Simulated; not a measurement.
# Magnetic state of BaMn2P2 from several starts, part 2 of 2

Wanted: the moments of BaMn2P2 and the energy of each order that was tried.

Plane-wave spin-polarised DFT; first run at PBEsol; each input names its own settings.

So far, largest site moment (μB): step 2 (order 1, typed as ferro ++) 2.17; step 3 (run 2 (antiferro q=(0,1/2,0) +−+−)) 3.04.

### Step 4. Start 3: antiferro +−

Level of this step: PBEsol; plane-wave spin-polarised DFT, collinear, default PAW files, self-consistent single point.

A self-consistent run from these starting moments shows which magnetic state they lead to.

Input file input.yaml:

```yaml
crystal:
  lattice:
    - [-2.0185, 2.0185, 6.5305]
    - [2.0185, -2.0185, 6.5305]
    - [2.0185, 2.0185, -6.5305]
  atoms:
    - { symbol: Ba, position: [0.0, 0.0, 0.0] }
    - { symbol: Mn, position: [0.75, 0.25, 0.5], spin: 3.5 }
    - { symbol: Mn, position: [0.25, 0.75, 0.5], spin: -3.5 }
    - { symbol: P, position: [0.357, 0.357, 0.0] }
    - { symbol: P, position: [0.643, 0.643, 0.0] }
magnetization:
  spin_polarized: true
kpoints:
  mp_grid: { grid: [16, 16, 16] }
hamiltonian:
  xc: pbesol
scf:
  occupations: { method: fermi_dirac, width: 0.05 }
  lower_state_search: "off"
checkpoint:
  write: ground.run
  compress: false
  write_wavefunctions: false
  write_every: 100000
```

Started as:

```
$ dft run input.yaml --threads 4 --pin off --max-ram 8192MiB --backend cpu --events-out ev --progress --plain --runs-dir out
```

Numbers of over 12 decimals in the logs are rounded to 6 here.

What it wrote:

```text
[...]
Crystal: 5 atoms, lattice volume = 106.430 Å³
Basis set: ecut = 420 eV, 2073 PW (Γ), FFT grids on a1+a3, a2+a3, a3
Bands: 35, of which v1, the nominal top of the filled ones, is band 25 counted from 1 (24 counted from 0)
Symmetry: 8 space group operations
[...]
k-points: 349 of 4096 (time reversal used)
[...]
Per-site moments (μB) at R_I (Å): [(7.500250345471281e-8, 1.407168), (3.249028, 1.012721), (-3.249026, 1.012721), (-2.5799940734296404e-7, 1.012721), (-2.579994074197541e-7, 1.012721)]
Free energy (F): -15083.765220 eV
[...]
Internal energy: -15083.761889 eV  (E = F + TS)
E sigma→0 (E₀):  -15083.763554 eV
Entropy (-TS):   -0.003331 eV (-0.666 meV/atom)
Fermi energy:    10.286872 eV
[...]
[key lines of the parts left out:]
SCF converged after 12 iterations
Magnetization: 0.0000 μB (25.0000 up, 25.0000 down)
```

Elapsed: 70 s, on 4 threads of Arm Neoverse V2, shared host; peak memory 1.9 GiB; 4.6 min of CPU time.

Site moment by atom:

```
atom  site moment (μB)
 Ba1              0.00
 Mn2              3.25
 Mn3             -3.25
  P4              0.00
  P5              0.00
```

The run ends antiferromagnetic, with moments up to 3.25 μB, 133 meV an atom below the first run in free energy.

### Step 5. Run 4 (antiferro q=(0,0,1/2) +−+−)

A self-consistent run from these starting moments shows which magnetic state they lead to.

This order needs a doubled cell of 10 atoms.

input.yaml, the sections that differ from step 4:

```yaml
crystal:
  lattice:
    - [-2.0185, 2.0185, 6.5305]
    - [2.0185, -2.0185, 6.5305]
    - [4.037, 4.037, -13.061]
  atoms:
    - { symbol: Ba, position: [0.0, 0.0, 0.0] }
    - { symbol: Ba, position: [0.0, 0.0, 0.5] }
    - { symbol: Mn, position: [0.75, 0.25, 0.25], spin: 3.5 }
    - { symbol: Mn, position: [0.75, 0.25, 0.75], spin: -3.5 }
    - { symbol: Mn, position: [0.25, 0.75, 0.25], spin: 3.5 }
    - { symbol: Mn, position: [0.25, 0.75, 0.75], spin: -3.5 }
    - { symbol: P, position: [0.357, 0.357, 0.0] }
    - { symbol: P, position: [0.357, 0.357, 0.5] }
    - { symbol: P, position: [0.643, 0.643, 0.0] }
    - { symbol: P, position: [0.643, 0.643, 0.5] }
kpoints:
  mp_grid: { grid: [16, 16, 8] }
# magnetization, hamiltonian, scf, checkpoint: as in step 4
```

What it wrote:

```text
[...]
Crystal: 10 atoms, lattice volume = 212.860 Å³
Basis set: ecut = 420 eV, 4171 PW (Γ), FFT grids on a1+a2+a3, a2, −a1+a2
Bands: 69, of which v1, the nominal top of the filled ones, is band 50 counted from 1 (49 counted from 0)
Symmetry: 8 space group operations
[...]
k-points: 333 of 2048
[...]
Starting moments: Σ|m| = 14 μB on 4 of 10 sites
[...]
Free energy (F): -30166.918810 eV
[...]
Internal energy: -30166.897893 eV  (E = F + TS)
E sigma→0 (E₀):  -30166.908351 eV
Entropy (-TS):   -0.020917 eV (-2.092 meV/atom)
Fermi energy:    10.115452 eV
[...]
[key lines of the parts left out:]
SCF converged after 11 iterations
Magnetization: 0.0000 μB (50.0000 up, 50.0000 down)
```

It took 83 s on 4 threads; peak memory 4.6 GiB.

The run ends antiferromagnetic, with moments up to 3.23 μB, 71.8 meV an atom below the first run in free energy.

### Step 6. Energies of the orders

Lowest of the starts tried; no proof of the ground state. Ranking, by row:

```
               typed order        final state  order kept  energy over the lowest (meV an atom)  energy (meV a magnetic atom)  largest moment (μB)  net moment (μB a cell)  atoms
              antiferro +-  antiferromagnetic         yes                                     0                             0                3.249                       0      5
antiferro q=(0,0,1/2) +-+-  antiferromagnetic         yes                                 61.16                         152.9                3.231                       0     10
antiferro q=(0,1/2,0) +-+-  antiferromagnetic         yes                                 71.46                         178.6                3.043                       0     10
                  ferro ++      ferromagnetic         yes                                 132.9                         332.4                2.168                    4.34      5
```

### Step 7. Results

```
lowest state found                : antiferromagnetic (typed antiferro +−)
largest site moment in that state : 3.25 μB
net moment a cell in that state   : 0 μB
next state                        : antiferromagnetic, 153 meV a magnetic atom higher
```

What this shows: Of the runs that finished, the antiferromagnetic state from the start «antiferro +−» lies lowest, with moments up to 3.25 μB, 153 meV a magnetic atom below the next, another antiferromagnetic state. The moment on Mn2 and its copies runs from 2.17 to 3.25 μB over the orders, so it hangs on the order, and a model of rigid spins is rough.

What this leaves open: Only free energies at a smearing of 0.05 eV are compared; with states at the Fermi level the differences shift at zero width. Only 4 distinct collinear end states were compared; further patterns, canted and longer-period orders are not in the ranking. Computed site moments are spin alone, inside a sphere; measured ones hold the orbital part as well. The cell is a database entry; whether it is the phase that this substance takes at low temperature was not checked, so the results belong to this structure alone. The program's own search for lower states was off in the run that this rests on.

Computed beside measured:

| quantity | measured | PBEsol |
| --- | --- | --- |
| moment (Mn) (μB) | 4.2 | 3.25 (-22.6 %) |

Measured values from arxiv:1512.07085 (2015).

Verdict: The moment is off by -22.6 %. No cell relaxation is part of this session.

[Logs and program files are shortened in this print: banners, set-up blocks, solver, clock and traceback lines can be left out without a mark of their own.]

[Logs are printed without paths, hosts, clocks, repeated set-up lines and the standing remarks that a program may print on its own settings, such as how far it seeks lower states.]

[Hosts, paths, dates, database ids (printed as entryN), source tags and the programs' standing remarks are cut or masked in the printed files.]

[Where a cell is said to come from a database of computed structures, the database is the Materials Project.]
